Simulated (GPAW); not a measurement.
# Optical spectrum of SnTe, level by level

How far do the settings move the optical read-outs of SnTe? The cell comes from an older database entry, whose edges can differ from later determinations, mostly by under a per cent.

Calculated with GPAW 26.7.0; DFT, LDA, plane-wave PAW (GPAW data sets), scalar-relativistic, RPA, optical limit.

The database entry behind the starting cell differs from later determinations by our own check (about 0.3 % short), so it need not match the best structure at ambient conditions.

### 1. Set-up

The structure is cubic, space group Fm-3m (No. 225). Conventional cell: a = 6.302 Å, b = 6.302 Å, c = 6.302 Å, α = 90.00°, β = 90.00°, γ = 90.00°. Te has 6 Sn at 3.15 Å nearest. Nearest to Sn lie 6 Te at 3.15 Å. Farther neighbours and most contacts between anions are not listed.

### 2. Ground state

First the ground state: is it a metal or has it a gap?

This step: DFT, LDA, plane-wave PAW (GPAW data sets), scalar-relativistic, ground state (GPAW 26.7.0).

gs.py

```python
from ase import Atoms
from ase.dft.bandgap import bandgap
from gpaw import GPAW, PW, FermiDirac

atoms = Atoms(['Te', 'Sn'],
              cell=[[0.000000000000, 3.150850000000, 3.150850000000],
                    [3.150850000000, 0.000000000000, 3.150850000000],
                    [3.150850000000, 3.150850000000, 0.000000000000]],
              scaled_positions=[[0.500000000000, 0.500000000000, 0.500000000000],
                                [0.000000000000, 0.000000000000, 0.000000000000]],
              pbc=[True, True, True])
atoms.calc = GPAW(mode=PW(500), xc='LDA', kpts={'size': (6, 6, 6), 'gamma': True},
                  occupations=FermiDirac(0.05), maxiter=150, txt='gs.txt')
print('energy (eV)', atoms.get_potential_energy())
print('Fermi level (eV)', atoms.calc.get_fermi_level())
print('valence electrons', atoms.calc.get_number_of_electrons())
print('gap (eV)', bandgap(atoms.calc, output=None)[0])
print('direct gap (eV)', bandgap(atoms.calc, direct=True, output=None)[0])
atoms.calc.write('gs.gpw')
```

The run is started by

```
> OMP_NUM_THREADS=1 python gs.py
```

Numbers of over 12 decimals in the logs are rounded to 6 here.

Log:

```text
__  _  _
 | _ |_)|_||  |
 |__||  | ||/\| - 26.7.0

Versions:
  Python: 3.12.14
  ASE:    3.29.0
  Numpy:  2.5.5
  Scipy:  1.18.1
  Libxc:  7.0.0

Input parameters:
  mode=PW(ecut=500.0),
  kpts=MonkhorstPack(size=(6, 6, 6), gamma=True),
  maxiter=150,
  occupations=Occupations(name='fermi-dirac', width=0.05, fixmagmom=False),
  xc=XC(name='LDA')

Diagonalizing LCAO Hamiltonian
Converting LCAO to pw mode

[...]
|          2 |       -15.624 |     2.000 |
|          3 |       -15.624 |     2.000 |
[...]
|         11 |         9.404 |     0.000 |
|         12 |         9.404 |     0.000 |

Gap: 0.113 eV
Transition (v -> c):
  (s=0, k=15, n=9, [0.50, 0.50, 0.50]) -> (s=0, k=15, n=10, [0.50, 0.50, 0.50])
No difference between direct/indirect transitions

--- standard output ---
energy (eV) -9.118499
Fermi level (eV) 6.120882
valence electrons 20.0
gap (eV) 0.113380
direct gap (eV) 0.113380
[key lines of the parts left out:]
Converged in 7 steps
Free energy:      -9.119549
dipole moment: (-21.528148, -21.528148, -21.528148)  # |e|*Ang
```

Elapsed: 6.4 s, on 1 thread of Arm Neoverse V1, shared host; peak memory 0.14 GiB.

Read-outs, printed or worked out from the files:

```
energy       : -9.118 eV
Fermi energy : 6.121 eV
electrons    : 20
```

The gap, 0.11 eV, is so small that the occupations stay smeared, and the carriers that the smearing makes get a Drude term.

### 3. Bands for the response

At the fixed density, many empty bands are solved on the mesh of the response, since the spectrum sums over them.

This step: DFT, LDA, plane-wave PAW (GPAW data sets), scalar-relativistic, bands at fixed density (GPAW 26.7.0).

nscf.py

```python
from ase.dft.bandgap import bandgap
from gpaw import GPAW, FermiDirac

calc = GPAW('gs.gpw').fixed_density(kpts={'size': (18, 18, 18), 'gamma': True}, nbands=47, convergence={'bands': 41},
                                    occupations=FermiDirac(0.05), txt='nscf.txt')
print('gap (eV)', bandgap(calc, output=None)[0])
print('direct gap (eV)', bandgap(calc, direct=True, output=None)[0])
print('top band over the Fermi level (eV)', min(calc.get_eigenvalues(kpt=k)[40] for k in range(len(calc.get_ibz_k_points()))) - calc.get_fermi_level())
calc.write('full.gpw', mode='all')
```

The run is started by

```
> OMP_NUM_THREADS=1 python nscf.py
```

Log:

```text
Diagonalizing LCAO Hamiltonian
Converting LCAO to pw mode
convergence criteria:
- Maximum integral of absolute [eigenst]ate change: 4e-08 eV^2 / valence electron
maximum number of iterations: 150

SCF iterations
|iter     |      energy | eigst |  dens |
|iter:   1||             | +3.70 |       |
|iter:   2||             | +2.30 |       |
|iter:   3||             | +1.40 |       |
[...]
|iter:  13||             | -6.62 |       |
|iter:  14||             | -7.22 |       |
|iter:  15||             | -7.72c|       |
SCF steps: 15
  __  _  _
 | _ |_)|_||  |
 |__||  | ||/\| - 26.7.0

Versions:
  Python: 3.12.14
  ASE:    3.29.0
  Numpy:  2.5.5
  Scipy:  1.18.1
  Libxc:  7.0.0

Input parameters:
  mode=PW(ecut=500.0),
  convergence={'bands': 41},
  gpts=array([24, 24, 24]),
  kpts=MonkhorstPack(size=(18, 18, 18), gamma=True),
  maxiter=150,
  nbands=47,
  occupations=Occupations(name='fermi-dirac', width=0.05, fixmagmom=False),
  parallel={},
  xc=XC(name='LDA')

--- standard output ---
gap (eV) 0.113380
direct gap (eV) 0.113380
top band over the Fermi level (eV) 27.518992
```

Elapsed: 6.6 min, on 1 thread; peak memory 0.45 GiB.

### 4. Dielectric function, RPA

Transitions between filled and empty bands, summed over the zone, give the optical response, so mesh, band count and broadening shape it.

The induced potential is part of this response.

This step: DFT, LDA, plane-wave PAW (GPAW data sets), scalar-relativistic, RPA, optical limit (GPAW 26.7.0).

df.py

```python
from gpaw.response.df import DielectricFunction

df = DielectricFunction('full.gpw', frequencies={'type': 'nonlinear', 'domega0': 0.03, 'omega2': 8},
                        ecut=50,
                        eta=0.1,
                        nbands=41,
                        rate=0.1,
                        txt='df.txt')
for direction in ['x']:
    df.get_dielectric_function(xc='RPA', direction=direction, filename=f'df_{direction}.csv')
```

The run is started by

```
> OMP_NUM_THREADS=1 python df.py
```

Log:

```text
Using integrator: PointIntegrator
NonLinearFrequencyDescriptor(from 0.000 to 53.065 eV, 473 points)
Nonperiodic BCs:  [False False False]
Using integrator: PointIntegrator
NonLinearFrequencyDescriptor(from 0.000 to 53.065 eV, 473 points)
Nonperiodic BCs:  [False False False]
Using integrator: PointIntegrator

Calculating chi0 body with:
    Ground state adapter containing:
    Number of spins: 1
    Number of kpoints: 5832
    Number of irreducible kpoints: 195
    Number of completely occupied states: 9
    Number of partially occupied states: 13

[...]
Integral kind: spectral function wings

Calculating drude chi0 with:
    Number of frequency points:473
    Plasma frequency decay rate: 0.1 eV

    Ground state adapter containing:
    Number of spins: 1
    Number of kpoints: 5832
    Number of irreducible kpoints: 195
    Number of completely occupied states: 9
    Number of partially occupied states: 13

Symmetries of q_c:
    Direct symmetries (Uq -> q): 48
    Indirect symmetries (TUq -> q): 0
In total 48 allowed symmetries.

195 groups of equivalent kpoints. 96.656379% reduction.

Integral kind: intraband
Plasma frequency:
[[0.51+0.j 0.  +0.j 0.  -0.j]
 [0.  -0.j 0.51+0.j 0.  -0.j]
 [0.  -0.j 0.  -0.j 0.51+0.j]]
```

Elapsed: 63 s, on 1 thread; peak memory 0.33 GiB.

Read-outs, printed or worked out from the files:

| Item | Value |
| --- | --- |
| main peak of the optical conductivity above 1 eV, first axis | 1.505 eV |

Im ε, E ∥ x against photon energy; read off at these points:

photon energy (eV), Im ε, E ∥ x and a bar:
```
      0.5       20.9 #######
      1.0       59.1 #####################
      1.5       83.0 ##############################
      2.0       36.9 #############
      2.5       22.3 ########
      3.0        9.2 ###
      3.5        6.5 ##
      4.0        3.2 #
      4.5        2.3 #
      5.0        2.2 #
      5.5        3.5 #
      6.0        4.2 #
      6.5        4.3 #
      7.0        3.7 #
      7.5        2.8 #
      8.0        1.9 #
      8.5        1.5 
      9.0        1.3 
      9.5        1.2 
     10.0        1.1 
     10.5        0.9 
     11.0        0.8 
     11.5        0.7 
     12.0        0.6 
     12.5        0.5 
     13.0        0.5 
     13.5        0.4 
     14.0        0.3 
     14.5        0.3
```

The Im ε, E ∥ x has its highest peak at 1.49 eV.

### 5. Carrier damping, 0.4 eV

The Drude term's damping is changed.

df.py: that of step 4 with these lines changed.

```diff
@@ -6,3 +6,3 @@
                         nbands=41,
-                        rate=0.1,
+                        rate=0.4,
                         txt='df.txt')
```

The run is started by

```
> OMP_NUM_THREADS=1 python df.py
```

Log:

```text
Using integrator: PointIntegrator
NonLinearFrequencyDescriptor(from 0.000 to 53.065 eV, 473 points)
Nonperiodic BCs:  [False False False]
Using integrator: PointIntegrator
NonLinearFrequencyDescriptor(from 0.000 to 53.065 eV, 473 points)
Nonperiodic BCs:  [False False False]
Using integrator: PointIntegrator

Calculating chi0 body with:
    Ground state adapter containing:
    Number of spins: 1
    Number of kpoints: 5832
    Number of irreducible kpoints: 195
    Number of completely occupied states: 9
    Number of partially occupied states: 13

[...]
Integral kind: spectral function wings

Calculating drude chi0 with:
    Number of frequency points:473
    Plasma frequency decay rate: 0.4 eV

    Ground state adapter containing:
    Number of spins: 1
    Number of kpoints: 5832
    Number of irreducible kpoints: 195
    Number of completely occupied states: 9
    Number of partially occupied states: 13

Symmetries of q_c:
    Direct symmetries (Uq -> q): 48
    Indirect symmetries (TUq -> q): 0
In total 48 allowed symmetries.

195 groups of equivalent kpoints. 96.656379% reduction.

Integral kind: intraband
Plasma frequency:
[[0.51+0.j 0.  +0.j 0.  -0.j]
 [0.  -0.j 0.51+0.j 0.  -0.j]
 [0.  -0.j 0.  -0.j 0.51+0.j]]
```

Run time: 63 s. Hardware: 1 thread; peak memory 0.33 GiB.

The runs together. Table of Im ε by photon energy; read off at these points:

```
photon energy (eV)  base run  carrier damping, 0.4 eV
               0.5      20.9                        -
               1.0      59.1                        -
               1.5      83.0                     83.0
               2.0      36.9                     37.0
               2.5      22.3                     22.3
               3.0      9.23                     9.23
               3.5      6.47                     6.47
               4.0      3.16                     3.17
               4.5      2.32                     2.32
               5.0      2.17                     2.17
               5.5      3.47                     3.47
               6.0      4.19                     4.19
               6.5      4.27                     4.27
               7.0      3.72                     3.72
               7.5      2.76                     2.76
               8.0      1.93                     1.93
               8.5      1.54                     1.54
               9.0      1.34                     1.34
               9.5      1.16                     1.16
              10.0      1.10                     1.10
              10.5     0.878                    0.878
              11.0     0.763                    0.763
              11.5     0.708                    0.708
              12.0     0.576                    0.576
              12.5     0.542                    0.542
              13.0     0.501                    0.501
              13.5     0.377                    0.377
              14.0     0.338                    0.338
              14.5     0.297                    0.297
```

The conductivity's main peak above 1 eV stays at 1.51 eV, at about the same cost with the bands' step included (this step alone took 63 s, against 63 s).

The Im ε (base run) has its highest peak at 1.49 eV.

### 6. Local-field cutoff, 130 eV

Local fields come from the short-wavelength part of the response; the cutoff sets how many plane waves describe it.

df.py

```python
from gpaw.response.df import DielectricFunction

df = DielectricFunction('full.gpw', frequencies={'type': 'nonlinear', 'domega0': 0.03, 'omega2': 8},
                        ecut=130,
                        eta=0.1,
                        nbands=41,
                        rate=0.1,
                        txt='df.txt')
for direction in ['x']:
    df.get_dielectric_function(xc='RPA', direction=direction, filename=f'df_{direction}.csv')
```

The run is started by

```
> OMP_NUM_THREADS=1 python df.py
```

Log:

```text
Using integrator: PointIntegrator
NonLinearFrequencyDescriptor(from 0.000 to 53.065 eV, 473 points)
Nonperiodic BCs:  [False False False]
Using integrator: PointIntegrator
NonLinearFrequencyDescriptor(from 0.000 to 53.065 eV, 473 points)
Nonperiodic BCs:  [False False False]
Using integrator: PointIntegrator

Calculating chi0 body with:
    Ground state adapter containing:
    Number of spins: 1
    Number of kpoints: 5832
    Number of irreducible kpoints: 195
    Number of completely occupied states: 9
    Number of partially occupied states: 13

[...]
Integral kind: spectral function wings

Calculating drude chi0 with:
    Number of frequency points:473
    Plasma frequency decay rate: 0.1 eV

    Ground state adapter containing:
    Number of spins: 1
    Number of kpoints: 5832
    Number of irreducible kpoints: 195
    Number of completely occupied states: 9
    Number of partially occupied states: 13

Symmetries of q_c:
    Direct symmetries (Uq -> q): 48
    Indirect symmetries (TUq -> q): 0
In total 48 allowed symmetries.

195 groups of equivalent kpoints. 96.656379% reduction.

Integral kind: intraband
Plasma frequency:
[[0.51+0.j 0.  +0.j 0.  -0.j]
 [0.  -0.j 0.51+0.j 0.  -0.j]
 [0.  -0.j 0.  -0.j 0.51+0.j]]
```

The job ended after 79 s (1 thread; peak memory 0.95 GiB).

The runs together. Table of Im ε by photon energy; read off at these points:

```
photon energy (eV)  base run  local-field cutoff, 130 eV
               0.5      20.9                        20.8
               1.0      59.1                        59.0
               1.5      83.0                        82.9
               2.0      36.9                        36.9
               2.5      22.3                        22.3
               3.0      9.23                        9.24
               3.5      6.47                        6.48
               4.0      3.16                        3.17
               4.5      2.32                        2.32
               5.0      2.17                        2.17
               5.5      3.47                        3.47
               6.0      4.19                        4.19
               6.5      4.27                        4.27
               7.0      3.72                        3.72
               7.5      2.76                        2.76
               8.0      1.93                        1.93
               8.5      1.54                        1.54
               9.0      1.34                        1.34
               9.5      1.16                        1.16
              10.0      1.10                        1.10
              10.5     0.878                       0.878
              11.0     0.763                       0.763
              11.5     0.708                       0.708
              12.0     0.576                       0.576
              12.5     0.542                       0.542
              13.0     0.501                       0.501
              13.5     0.377                       0.377
              14.0     0.338                       0.338
              14.5     0.297                       0.296
```

The conductivity's main peak above 1 eV stays at 1.51 eV, at about the same cost with the bands' step included (this step alone took 79 s, against 63 s).

The Im ε (base run) has its highest peak at 1.49 eV.

(Part 1 of 2 ends here.)

[Machine, clock and banner lines and Python warnings are left out of the logs.]

[Logs are printed without paths, hosts, clocks, repeated set-up lines and the standing remarks that a program may print on its own settings, such as how far it seeks lower states.]

[Hosts, paths, dates, database ids (printed as entryN), source tags and the programs' standing remarks are cut or masked in the printed files.]
